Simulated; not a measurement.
# TiClO: which magnetic order is lowest

Aim: find out whether TiClO carries moments, and which collinear order costs least.

Main program and level: unnamed code; PBEsol with U = 3 eV on Ti d; plane-wave spin-polarised DFT, collinear, default PAW files, self-consistent single point.

The database entry behind the starting cell differs from later determinations by our own check (old inner coordinates), so it need not match the best structure at ambient conditions.

## (1) Set-up

The structure is orthorhombic, space group Pmmn (No. 59). Conventional cell: a = 3.380 Å, b = 3.790 Å, c = 8.030 Å, α = 90.00°, β = 90.00°, γ = 90.00°. Nearest to Ti lie 4 O at 1.95 to 2.26 Å and 2 Cl at 2.32 Å. Nearest to Cl lie 2 Ti at 2.32 Å. O has 4 Ti at 1.95 to 2.26 Å nearest. Farther neighbours and most contacts between anions are not listed.

Structure file:

```cif
data_structure
_symmetry_space_group_name_H-M 'P 1'
_symmetry_Int_Tables_number 1
_cell_length_a 3.3800
_cell_length_b 3.7900
_cell_length_c 8.0300
_cell_angle_alpha 90.000
_cell_angle_beta 90.000
_cell_angle_gamma 90.000
_cell_volume 102.87
loop_
_atom_site_label
_atom_site_type_symbol
_atom_site_fract_x
_atom_site_fract_y
_atom_site_fract_z
_atom_site_occupancy
Ti1 Ti 0.00000 0.50000 0.12200 1
Ti2 Ti 0.50000 0.00000 0.87800 1
Cl3 Cl 0.50000 0.50000 0.32000 1
Cl4 Cl 0.00000 0.00000 0.68000 1
O5 O 0.50000 0.50000 0.93500 1
O6 O 0.00000 0.00000 0.06500 1
```

## (2) Order 1, typed as ferro ++

The first start has every moment pointing the same way.

File input.yaml:

```yaml
crystal:
  lattice:
    - [3.38, 0.0, 0.0]
    - [0.0, 3.79, 0.0]
    - [0.0, 0.0, 8.03]
  atoms:
    - { symbol: Ti, position: [0.0, 0.5, 0.122], spin: 1.0 }
    - { symbol: Ti, position: [0.5, 0.0, 0.878], spin: 1.0 }
    - { symbol: Cl, position: [0.5, 0.5, 0.32] }
    - { symbol: Cl, position: [0.0, 0.0, 0.68] }
    - { symbol: O, position: [0.5, 0.5, 0.935] }
    - { symbol: O, position: [0.0, 0.0, 0.065] }
magnetization:
  spin_polarized: true
kpoints:
  mp_grid: { grid: [8, 6, 4] }
hamiltonian:
  xc: pbesol
  hubbard: { sites: [{ species: Ti, l: d, u_eff: 3.0 }] }
scf:
  occupations: { method: fermi_dirac, width: 0.1 }
checkpoint:
  write: ground.run
  compress: false
  write_wavefunctions: false
  write_every: 100000
```

Run with:

```
$ dft run input.yaml --threads 8 --pin off --max-ram 15360MiB --backend cpu --events-out ev --progress --plain --runs-dir out
```

Numbers of over 12 decimals in the logs are rounded to 6 here.

Output:

```text
Ti: projections on atomic orbitals take those of the free atom [Ne] 3s2 3p6 3d2 4s2, of charge +0.00 (hamiltonian.pseudopotentials.projection_atoms); the dataset's partial waves leave at most 4.1e-7 of an orbital's norm unspanned inside its sphere
Cl: projections on atomic orbitals take those of the free atom [Ne] 3s2 3p5, of charge +0.00 (hamiltonian.pseudopotentials.projection_atoms); the dataset's partial waves leave at most 2.1e-7 of an orbital's norm unspanned inside its sphere
O: projections on atomic orbitals take those of the free atom [He] 2s2 2p4, of charge +0.00 (hamiltonian.pseudopotentials.projection_atoms); the dataset's partial waves leave at most 1.9e-8 of an orbital's norm unspanned inside its sphere
Engine: dft, x86_64-unknown-linux-gnu
Pseudopotentials: kind: paw
Pseudopotential: Ti, paw, valence charge 12, recommended cutoff 420 eV (normal), Ti.paw
Pseudopotential: Cl, paw, valence charge 7, recommended cutoff 420 eV (normal), Cl.paw
Pseudopotential: O, paw, valence charge 6, recommended cutoff 420 eV (normal), O.paw
Functional definition: PBEsol
  exchange = pbesol_x
  correlation = pbesol_c
Crystal: 6 atoms, lattice volume = 102.866 Å³
Basis set: ecut = 420 eV, 2029 PW (Γ)
Bands: 32, of which v1, the nominal top of the filled ones, is band 25 counted from 1 (24 counted from 0)
Symmetry: 8 space group operations
Space group: Pmmn (ITA 59), of the structure as read, at distance tolerance 4.7e-5 Å
Magnetic group: BNS 59.405 (UNI 503), of the structure as read, at distance tolerance 4.7e-5 Å
k-points: 60 of 192
Non-local potential: Ti, projectors of the file, l = 0: 3, l = 1: 2, l = 2: 3, l = 3: 1
Non-local potential: Cl, projectors of the file, l = 0: 2, l = 1: 2, l = 2: 2
Non-local potential: O, projectors of the file, l = 0: 2, l = 1: 2, l = 2: 1
PAW form: soft (Blöchl's): semilocal exchange-correlation on the pseudo side does not see the compensation charge
PAW frozen core: Ti, regenerated for the run's functional, and the local potential with it (the file was generated under x = pbe(κ = 0.804, μ = 0.219515), c = pbe(β = 0.066725))
PAW frozen core: Cl, regenerated for the run's functional, and the local potential with it (the file was generated under x = pbe(κ = 0.804, μ = 0.219515), c = pbe(β = 0.066725))
PAW frozen core: O, regenerated for the run's functional, and the local potential with it (the file was generated under x = pbe(κ = 0.804, μ = 0.219515), c = pbe(β = 0.066725))
PAW one-centre angular grid: Ti, 590 points (default); XC on 64 Gauss nodes
PAW one-centre angular grid: Cl, 110 points (default); XC on 64 Gauss nodes
PAW one-centre angular grid: O, 110 points (default); XC on 64 Gauss nodes
Initial density: superposition of atomic densities (chi_scale 0.1, normalization cell, long waves kept (reshape's long-wave potential 0.46 eV rms))
Starting moments: Σ|m| = 2 μB on 2 of 6 sites
Initial wavefunctions: pseudopotential atomic-orbital guess
Functional: x = pbesol(κ = 0.804, μ = 0.123457), c = pbesol(β = 0.046)
SCF iter   1: F=—  HF=-8199.623834 eV  |F-HF|=—  |Δ(HF+E_count)|=         —  Δρ=6.71e-2 (↑6.71e-2 ↓5.02e-2)  dr2=4.89e1  dr2_m=1.79e-1  M=1.999 μB ∫|m|=3.015 μB  β_m=1.00  ethr=3.10e-3  ⟨swp⟩=6.3  Hψ=16841  notcnv=0
preconditioner: auto → Kerker (q_TF=auto, 2.419 Å⁻¹)  [metal: Δε(μ)=0.002 eV  Ē_g=8.326 eV  σ=0.100 eV  W_gap=0.01  n_scr=22 (ndim 8)  ℏωp=21.3 eV  f_vac=0.078  D(μ)=6.01/eV (n_scr^D=56)]
spin=Collinear: Kerker preconditioning applied to the charge; magnetization (m = ρ↑ − ρ↓) channel mixes plain (no charge-response kernel on spin).
SCF iter   2: F=—  HF=-8196.448293 eV  |F-HF|=—  |Δ(HF+E_count)|=    3.18e0  Δρ=2.34e-2 (↑2.29e-2 ↓2.34e-2)  dr2=1.04e1  dr2_m=5.51e-2  M=2.000 μB ∫|m|=2.647 μB  β_m=0.30  ethr=3.10e-3  ⟨swp⟩=2.9  Hψ=8969  notcnv=0
SCF iter   3: F=—  HF=-8195.779026 eV  |F-HF|=—  |Δ(HF+E_count)|=   6.69e-1  Δρ=1.95e-2 (↑1.95e-2 ↓1.42e-2)  dr2=4.50e0  dr2_m=7.97e-2  M=2.000 μB ∫|m|=2.502 μB  β_m=0.30  ethr=3.10e-3  ⟨swp⟩=2.1  Hψ=5799  notcnv=0
SCF iter   4: F=—  HF=-8195.256870 eV  |F-HF|=—  |Δ(HF+E_count)|=   5.22e-1  Δρ=1.57e-2 (↑1.57e-2 ↓1.03e-2)  dr2=9.93e-1  dr2_m=7.41e-2  M=2.000 μB ∫|m|=2.396 μB  β_m=0.30  ethr=3.10e-3  ⟨swp⟩=2.9  Hψ=6295  notcnv=0
SCF iter   5: F=—  HF=-8195.212015 eV  |F-HF|=—  |Δ(HF+E_count)|=   4.49e-2  Δρ=1.14e-2 (↑1.14e-2 ↓9.24e-3)  dr2=3.49e-1  dr2_m=6.74e-2  M=2.000 μB ∫|m|=2.372 μB  β_m=0.30  ethr=1.99e-3  ⟨swp⟩=2.9  Hψ=7029  notcnv=0
SCF iter   6: F=—  HF=-8195.343207 eV  |F-HF|=—  |Δ(HF+E_count)|=   1.31e-1  Δρ=9.34e-3 (↑9.20e-3 ↓9.34e-3)  dr2=1.11e-1  dr2_m=5.58e-2  M=2.000 μB ∫|m|=2.347 μB  β_m=0.30  ethr=6.98e-4  ⟨swp⟩=2.2  Hψ=5966  notcnv=0
SCF iter   7: F=—  HF=-8195.534863 eV  |F-HF|=—  |Δ(HF+E_count)|=   1.92e-1  Δρ=7.09e-3 (↑7.09e-3 ↓6.76e-3)  dr2=4.17e-2  dr2_m=4.01e-2  M=2.000 μB ∫|m|=2.316 μB  β_m=0.30  ethr=2.22e-4  ⟨swp⟩=2.3  Hψ=6495  notcnv=0
Mixer restart at iter 7: flushing history
spin-set hold released at iteration 7 (site moments contracting): the magnetisation degrees of freedom join the quasi-Newton model from the next iteration; the mixer history was flushed
SCF iter   8: F=—  HF=-8195.648680 eV  |F-HF|=—  |Δ(HF+E_count)|=   1.14e-1  Δρ=5.94e-3 (↑5.94e-3 ↓4.91e-3)  dr2=2.50e-2  dr2_m=2.50e-2  M=2.000 μB ∫|m|=2.285 μB  β_m=0.65  ethr=8.33e-5  ⟨swp⟩=1.3  Hψ=4136  notcnv=0
SCF iter   9: F=—  HF=-8195.795644 eV  |F-HF|=—  |Δ(HF+E_count)|=   1.47e-1  Δρ=1.65e-3 (↑1.12e-3 ↓1.65e-3)  dr2=6.59e-3  dr2_m=5.40e-4  M=2.000 μB ∫|m|=2.189 μB  β_m=0.62  ethr=4.99e-5  ⟨swp⟩=2.2  Hψ=7853  notcnv=0
[...]
SCF iter  15: F=—  HF=-8195.798531 eV  |F-HF|=—  |Δ(HF+E_count)|=   3.66e-7  Δρ=1.08e-5 (↑1.08e-5 ↓1.00e-5)  dr2=6.21e-7  dr2_m=3.43e-8  M=2.000 μB ∫|m|=2.172 μB  β_m=0.99  ethr=2.21e-8  ⟨swp⟩=2.1  Hψ=5508  notcnv=0
SCF iter  16: F=-8195.798531 eV  HF=-8195.798531 eV  |F-HF|=2.20e-9  |Δ(HF+E_count)|=   1.60e-7  Δρ=3.07e-6 (↑3.07e-6 ↓2.76e-6)  dr2=6.14e-8  dr2_m=2.17e-9  M=2.000 μB ∫|m|=2.172 μB  ethr=2.00e-10  ⟨swp⟩=1.0  Hψ=9734  notcnv=0
SCF 1 converged in 16 iterations: F = -8195.798531 eV  dr2 = 6.14e-8
  greatest PAW one-centre occupation: 0.999 electrons in one spin orbital (limit 2), on the Ti atom at site 1 (counted from 0), in its partial waves of l = 0
Symmetry: 4 space group operations
k-points: 60 of 192 (time reversal used)
Initial density: read from a saved state, or passed on in memory by an earlier SCF of this step, an earlier step, the calling program or the single point that the run made first
Starting moments: Σ|m| = 2 μB on 2 of 6 sites; this step starts from the density that it was given
Initial wavefunctions: those read from a saved state, or passed on in memory by an earlier step or the calling program
iter 1 solved again at ethr=1.22e-10 eV; its pass at ethr=2.00e-6 eV (dr2=6.08e-8 eV) is discarded
SCF iter   1: F=—  HF=-8195.798531 eV  |F-HF|=—  |Δ(HF+E_count)|=         —  Δρ=3.07e-6 (↑3.07e-6 ↓2.75e-6)  dr2=6.07e-8  dr2_m=2.17e-9  M=2.000 μB ∫|m|=2.172 μB  ethr=1.22e-10  ⟨swp⟩=1.0  Hψ=20839  notcnv=0
preconditioner: auto → Resta (q_TF=auto, 2.419 Å⁻¹)  ε∞=5.5  [insulator: Δε(μ)=1.665 eV  Ē_g=10.090 eV  σ=0.100 eV  W_gap=1.00  n_scr=22 (ndim 8)  ℏωp=21.3 eV  f_vac=0.124  D(μ)=0.00/eV (n_scr^D=0)  ε∞_Penn≈5.5]
spin=Collinear: Resta preconditioning applied to the charge; magnetization (m = ρ↑ − ρ↓) channel mixes plain (no charge-response kernel on spin).
SCF iter   2: F=—  HF=-8195.798531 eV  |F-HF|=—  |Δ(HF+E_count)|=   1.28e-7  Δρ=2.86e-5 (↑2.86e-5 ↓1.78e-5)  dr2=1.70e-6  dr2_m=6.00e-8  M=2.000 μB ∫|m|=2.172 μB  ethr=2.00e-6  ⟨swp⟩=1.0  Hψ=15496  notcnv=0
SCF iter   3: F=-8195.798531 eV  HF=-8195.798531 eV  |F-HF|=2.53e-8  |Δ(HF+E_count)|=   1.43e-7  Δρ=2.87e-6 (↑2.87e-6 ↓1.87e-6)  dr2=3.32e-8  dr2_m=1.26e-9  M=2.000 μB ∫|m|=2.172 μB  ethr=2.00e-10  ⟨swp⟩=1.8  Hψ=8397  notcnv=0
an SCF along what the orbitals of the run's state read of its open shells (or to have them read: on a GPU, or by another smearing), with 4 of the crystal's symmetry operations given up, reached no lower state that the run goes on to. This is no proof of a minimum
k-points: 78 of 192
iter 1 solved again at ethr=1.22e-10 eV; its pass at ethr=2.00e-6 eV (dr2=6.08e-8 eV) is discarded
SCF iter   1: F=—  HF=-8195.798531 eV  |F-HF|=—  |Δ(HF+E_count)|=         —  Δρ=3.07e-6 (↑3.07e-6 ↓2.75e-6)  dr2=6.07e-8  dr2_m=2.17e-9  M=2.000 μB ∫|m|=2.172 μB  ethr=1.22e-10  ⟨swp⟩=1.0  Hψ=27205  notcnv=0
spin=Collinear: Resta preconditioning applied to the charge; magnetization (m = ρ↑ − ρ↓) channel mixes plain (no charge-response kernel on spin).
SCF iter   2: F=—  HF=-8195.798531 eV  |F-HF|=—  |Δ(HF+E_count)|=   9.10e-8  Δρ=2.93e-5 (↑2.93e-5 ↓1.68e-5)  dr2=1.62e-6  dr2_m=7.12e-8  M=2.000 μB ∫|m|=2.172 μB  ethr=2.00e-6  ⟨swp⟩=1.0  Hψ=20295  notcnv=0
SCF iter   3: F=-8195.798531 eV  HF=-8195.798531 eV  |F-HF|=5.94e-9  |Δ(HF+E_count)|=   1.15e-7  Δρ=3.06e-6 (↑3.06e-6 ↓1.53e-6)  dr2=1.43e-8  dr2_m=1.35e-9  M=2.000 μB ∫|m|=2.172 μB  ethr=2.00e-10  ⟨swp⟩=1.5  Hψ=10760  notcnv=0
an SCF along what the orbitals of the run's state read of its open shells (or to have them read: on a GPU, or by another smearing), with 4 of the crystal's symmetry operations given up (78 k-points in place of 60), reached no lower state that the run goes on to. This is no proof of a minimum
SCF converged after 16 iterations
Magnetization: 2.0000 μB (26.0000 up, 24.0000 down)
Absolute magnetization: 2.1551 μB (∫|ρ↑−ρ↓|, with the PAW one-centre terms)
Spin contamination: 0.0065 ħ² per cell (⟨S²⟩ above its minimum at these occupations)
Per-site moments (μB) at R_I (Å): [(0.677253, 0.804166), (0.677253, 0.804166), (0.00222593, 0.957143), (0.00222593, 0.957143), (-0.019867, 0.804166), (-0.019867, 0.804166)]
Free energy (F): -8195.798531 eV
Harris-Foulkes:  -8195.798531 eV  (|F-HF|=2.20e-9)
Internal energy: -8195.798425 eV  (E = F + TS)
E sigma→0 (E₀):  -8195.798478 eV
Entropy (-TS):   -0.000106 eV (-0.018 meV/atom)
Fermi energy:    7.593262 eV
--- Per-component energies (eV) ---
  E_band       = -525.960009
  E_kinetic    = 1218.751086
  E_local      = -5443.634411  (includes V_loc(G=0)·N_el)
  E_nonlocal   = 171.976180
  E_hartree    = 2303.161805
  E_xc         = -552.491759
  E_vxc        = -674.602686  (∫ρ·V_xc dr)
  E_hubbard    = 3.529607  (on-site DFT+U / exact-exchange correction)
  E_vhub       = -0.155886  (the Hubbard potential's part of the band-sum identity)
  E_paw        = -3632.495991  (= ΣΔE_a)
  E_vpaw       = -404.613394  (= ΣTr[D̂ρ^β])
  E_aug_tail   = 0.005409  (compensation charges beyond the density's cutoff)
  E_ewald      = -2265.106559
  E_core_change = 0.506209  (= ΣΔE_core)
  E_smearing   = -0.000106  (= −TS)
  E_closure    = 0.000000  (closes the sum)
  Σ components = -8195.798531   (vs F -8195.798531, Δ=0.00e0)
Occupation matrices written to <dir>
```

Elapsed: 36 s, on 8 threads of Intel Xeon at 2.70GHz, shared host; peak memory 1.5 GiB; 3.7 min of CPU time.

Reading the cycles: dr2 is the Hartree energy of the density residual (eV), the measure of convergence; HF is the Harris–Foulkes estimate of the energy, which meets the free energy F at convergence.

Site moment by atom:

```tsv
atom	site moment (μB)
Ti1	0.677
Ti2	0.677
Cl3	0.002
Cl4	0.002
O5	-0.020
O6	-0.020
```

The run ends ferromagnetic, with moments up to 0.677 μB.

## (3) Start 2: antiferro +−

Now an order with opposed moments, at the same cutoff and smearing.

The shells start from the occupation matrices of the lowest run so far, in the hope that the orders share one orbital state.

File input.yaml:

```yaml
crystal:
  lattice:
    - [3.38, 0.0, 0.0]
    - [0.0, 3.79, 0.0]
    - [0.0, 0.0, 8.03]
  atoms:
    - { symbol: Ti, position: [0.0, 0.5, 0.122], spin: 1.0 }
    - { symbol: Ti, position: [0.5, 0.0, 0.878], spin: -1.0 }
    - { symbol: Cl, position: [0.5, 0.5, 0.32] }
    - { symbol: Cl, position: [0.0, 0.0, 0.68] }
    - { symbol: O, position: [0.5, 0.5, 0.935] }
    - { symbol: O, position: [0.0, 0.0, 0.065] }
magnetization:
  spin_polarized: true
kpoints:
  mp_grid: { grid: [8, 6, 4] }
hamiltonian:
  xc: pbesol
  hubbard:
    occupation_matrices:
      a0_more:
        matrix:
          - [0.8287, 0.0, 0.0, -0.299, 0.0]
          - [0.0, 0.2102, 0.0, 0.0, 0.0]
          - [0.0, 0.0, 0.1324, 0.0, 0.0]
          - [-0.299, 0.0, 0.0, 0.4129, 0.0]
          - [0.0, 0.0, 0.0, 0.0, 0.1197]
      a0_less:
        matrix:
          - [0.0937, 0.0, 0.0, 0.0654, 0.0]
          - [0.0, 0.1915, 0.0, 0.0, 0.0]
          - [0.0, 0.0, 0.1148, 0.0, 0.0]
          - [0.0654, 0.0, 0.0, 0.1945, 0.0]
          - [0.0, 0.0, 0.0, 0.0, 0.1066]
      a1_more:
        matrix:
          - [0.8287, 0.0, 0.0, -0.299, 0.0]
          - [0.0, 0.2102, 0.0, 0.0, 0.0]
          - [0.0, 0.0, 0.1324, 0.0, 0.0]
          - [-0.299, 0.0, 0.0, 0.4129, 0.0]
          - [0.0, 0.0, 0.0, 0.0, 0.1197]
      a1_less:
        matrix:
          - [0.0937, 0.0, 0.0, 0.0654, 0.0]
          - [0.0, 0.1915, 0.0, 0.0, 0.0]
          - [0.0, 0.0, 0.1148, 0.0, 0.0]
          - [0.0654, 0.0, 0.0, 0.1945, 0.0]
          - [0.0, 0.0, 0.0, 0.0, 0.1066]
    sites:
      - { site: 0, l: d, u_eff: 3.0, starting_ns: [{ spin: up, occupation_matrix: a0_more }, { spin: down, occupation_matrix: a0_less }] }
      - { site: 1, l: d, u_eff: 3.0, starting_ns: [{ spin: up, occupation_matrix: a1_less }, { spin: down, occupation_matrix: a1_more }] }
scf:
  occupations: { method: fermi_dirac, width: 0.1 }
  lower_state_search: "off"
checkpoint:
  write: ground.run
  compress: false
  write_wavefunctions: false
  write_every: 100000
```

Output:

```text
[...]
Crystal: 6 atoms, lattice volume = 102.866 Å³
Basis set: ecut = 420 eV, 2029 PW (Γ)
Bands: 32, of which v1, the nominal top of the filled ones, is band 25 counted from 1 (24 counted from 0)
Symmetry: 4 space group operations
[...]
k-points: 60 of 192 (time reversal used)
[...]
Starting moments: Σ|m| = 2 μB on 2 of 6 sites
Starting magnetic order: antiferromagnet; an inversion exchanges its spin sublattices: spin-degenerate at every k-point
[...]
SCF iter   1: F=—  HF=-8200.549309 eV  |F-HF|=—  |Δ(HF+E_count)|=         —  Δρ=6.00e-2 (↑6.00e-2 ↓6.00e-2)  dr2=4.28e1  dr2_m=3.85e-1  M=0.000 μB ∫|m|=2.481 μB  β_m=1.00  ethr=3.10e-3  ⟨swp⟩=6.2  Hψ=16925  notcnv=0
[...]
SCF iter  14: F=-8195.798814 eV  HF=-8195.798814 eV  |F-HF|=3.70e-9  |Δ(HF+E_count)|=   6.86e-8  Δρ=8.65e-7 (↑8.65e-7 ↓8.64e-7)  dr2=3.08e-9  dr2_m=1.93e-10  M=-0.000 μB ∫|m|=2.163 μB  ethr=1.81e-10  ⟨swp⟩=1.0  Hψ=10690  notcnv=0
SCF 1 converged in 14 iterations: F = -8195.798814 eV  dr2 = 3.08e-9
[...]
SCF converged after 14 iterations
Magnetization: -0.0000 μB (25.0000 up, 25.0000 down)
Absolute magnetization: 2.1440 μB (∫|ρ↑−ρ↓|, with the PAW one-centre terms)
[...]
Per-site moments (μB) at R_I (Å): [(0.673183, 0.804166), (-0.673183, 0.804166), (0.00297813, 0.957143), (-0.00297804, 0.957143), (0.030868, 0.804166), (-0.030868, 0.804166)]
Free energy (F): -8195.798814 eV
[...]
Internal energy: -8195.798742 eV  (E = F + TS)
E sigma→0 (E₀):  -8195.798778 eV
Entropy (-TS):   -0.000073 eV (-0.012 meV/atom)
Fermi energy:    7.637485 eV
[...]
--- Specified on-site occupations, and those of the state reported ---
  electrons in the specified blocks: 4.8100 specified, 4.8080 found
  site 0 (l=d) ↑: largest change of an orbital's occupation 0.0039; electrons 1.7039 specified, 1.6997 found; spectral distance 0.0040
  site 1 (l=d) ↓: largest change of an orbital's occupation 0.0039; electrons 1.7039 specified, 1.6997 found; spectral distance 0.0040
[...]
Occupation matrices written to <dir>
```

It took 9.8 s on 8 threads; peak memory 0.73 GiB.

Site moment by atom:

```tsv
atom	site moment (μB)
Ti1	0.673
Ti2	-0.673
Cl3	0.003
Cl4	-0.003
O5	0.031
O6	-0.031
```

The run ends antiferromagnetic, with moments up to 0.673 μB.

## (4) Run 3 (antiferro q=(1/2,1/2,0) +−+−)

Wavevectors q are in fractions of the reciprocal vectors of the first cell as typed.

To compare like with like, the orbital state of the lowest run so far is carried over.

The cell is doubled to 12 atoms to hold this order.

File input.yaml:

```yaml
crystal:
  lattice:
    - [6.76, 0.0, 0.0]
    - [3.38, 3.79, 0.0]
    - [0.0, 0.0, 8.03]
  atoms:
    - { symbol: Ti, position: [0.75, 0.5, 0.122], spin: 1.0 }
    - { symbol: Ti, position: [0.25, 0.5, 0.122], spin: -1.0 }
    - { symbol: Ti, position: [0.25, 0.0, 0.878], spin: 1.0 }
    - { symbol: Ti, position: [0.75, 0.0, 0.878], spin: -1.0 }
    - { symbol: Cl, position: [0.0, 0.5, 0.32] }
    - { symbol: Cl, position: [0.5, 0.5, 0.32] }
    - { symbol: Cl, position: [0.0, 0.0, 0.68] }
    - { symbol: Cl, position: [0.5, 0.0, 0.68] }
    - { symbol: O, position: [0.0, 0.5, 0.935] }
    - { symbol: O, position: [0.5, 0.5, 0.935] }
    - { symbol: O, position: [0.0, 0.0, 0.065] }
    - { symbol: O, position: [0.5, 0.0, 0.065] }
magnetization:
  spin_polarized: true
kpoints:
  mp_grid: { grid: [5, 6, 3] }
hamiltonian:
  xc: pbesol
  hubbard:
    occupation_matrices:
      a0_more:
        matrix:
          - [0.8273, 0.0, 0.0, -0.2995, 0.0]
          - [0.0, 0.2097, 0.0, 0.0, 0.0]
          - [0.0, 0.0, 0.1285, 0.0, 0.0]
          - [-0.2995, 0.0, 0.0, 0.4137, 0.0]
          - [0.0, 0.0, 0.0, 0.0, 0.1205]
      a0_less:
        matrix:
          - [0.0931, 0.0, 0.0, 0.0654, 0.0]
          - [0.0, 0.1921, 0.0, 0.0, 0.0]
          - [0.0, 0.0, 0.118, 0.0, 0.0]
          - [0.0654, 0.0, 0.0, 0.1951, 0.0]
          - [0.0, 0.0, 0.0, 0.0, 0.106]
      a1_more:
        matrix:
          - [0.8273, 0.0, 0.0, -0.2995, 0.0]
          - [0.0, 0.2097, 0.0, 0.0, 0.0]
          - [0.0, 0.0, 0.1285, 0.0, 0.0]
          - [-0.2995, 0.0, 0.0, 0.4137, 0.0]
          - [0.0, 0.0, 0.0, 0.0, 0.1205]
      a1_less:
        matrix:
          - [0.0931, 0.0, 0.0, 0.0654, 0.0]
          - [0.0, 0.1921, 0.0, 0.0, 0.0]
          - [0.0, 0.0, 0.118, 0.0, 0.0]
          - [0.0654, 0.0, 0.0, 0.1951, 0.0]
          - [0.0, 0.0, 0.0, 0.0, 0.106]
    sites:
      - { site: 0, l: d, u_eff: 3.0, starting_ns: [{ spin: up, occupation_matrix: a0_more }, { spin: down, occupation_matrix: a0_less }] }
      - { site: 1, l: d, u_eff: 3.0, starting_ns: [{ spin: up, occupation_matrix: a0_less }, { spin: down, occupation_matrix: a0_more }] }
      - { site: 2, l: d, u_eff: 3.0, starting_ns: [{ spin: up, occupation_matrix: a1_more }, { spin: down, occupation_matrix: a1_less }] }
      - { site: 3, l: d, u_eff: 3.0, starting_ns: [{ spin: up, occupation_matrix: a1_less }, { spin: down, occupation_matrix: a1_more }] }
scf:
  occupations: { method: fermi_dirac, width: 0.1 }
  lower_state_search: "off"
checkpoint:
  write: ground.run
  compress: false
  write_wavefunctions: false
  write_every: 100000
```

Output:

```text
[...]
Crystal: 12 atoms, lattice volume = 205.732 Å³
Basis set: ecut = 420 eV, 4037 PW (Γ)
Bands: 64, of which v1, the nominal top of the filled ones, is band 50 counted from 1 (49 counted from 0)
Symmetry: 4 space group operations
[...]
k-points: 32 of 90
[...]
Starting moments: Σ|m| = 4 μB on 4 of 12 sites
[...]
Free energy (F): -16391.694516 eV
[...]
Internal energy: -16391.694447 eV  (E = F + TS)
E sigma→0 (E₀):  -16391.694482 eV
Entropy (-TS):   -0.000069 eV (-0.006 meV/atom)
Fermi energy:    7.574418 eV
[...]
--- Specified on-site occupations, and those of the state reported ---
  electrons in the specified blocks: 9.6160 specified, 9.6246 found
[...]
Occupation matrices written to <dir>
[key lines of the parts left out:]
SCF converged after 16 iterations
Magnetization: 0.0000 μB (50.0000 up, 50.0000 down)
```

Wall time 11 s (8 threads); peak memory 1.4 GiB; 69 s of CPU time.

Site moment by atom:

```tsv
atom	site moment (μB)
Ti1	0.650
Ti2	-0.650
Ti3	0.650
Ti4	-0.650
Cl5	0.000
Cl6	0.000
Cl7	0.000
Cl8	0.000
O9	0.000
O10	0.000
O11	0.000
O12	0.000
```

The run ends antiferromagnetic, with moments up to 0.650 μB, 8.12 meV an atom below the first run in free energy.

(Continued in part 2 of 2.)

[Logs and program files are shortened in this print: banners, set-up blocks, solver, clock and traceback lines can be left out without a mark of their own.]

[Logs are printed without paths, hosts, clocks, repeated set-up lines and the standing remarks that a program may print on its own settings, such as how far it seeks lower states.]

[Hosts, paths, dates, database ids (printed as entryN), source tags and the programs' standing remarks are cut or masked in the printed files.]

[Where a cell is said to come from a database of computed structures, the database is the Materials Project.]
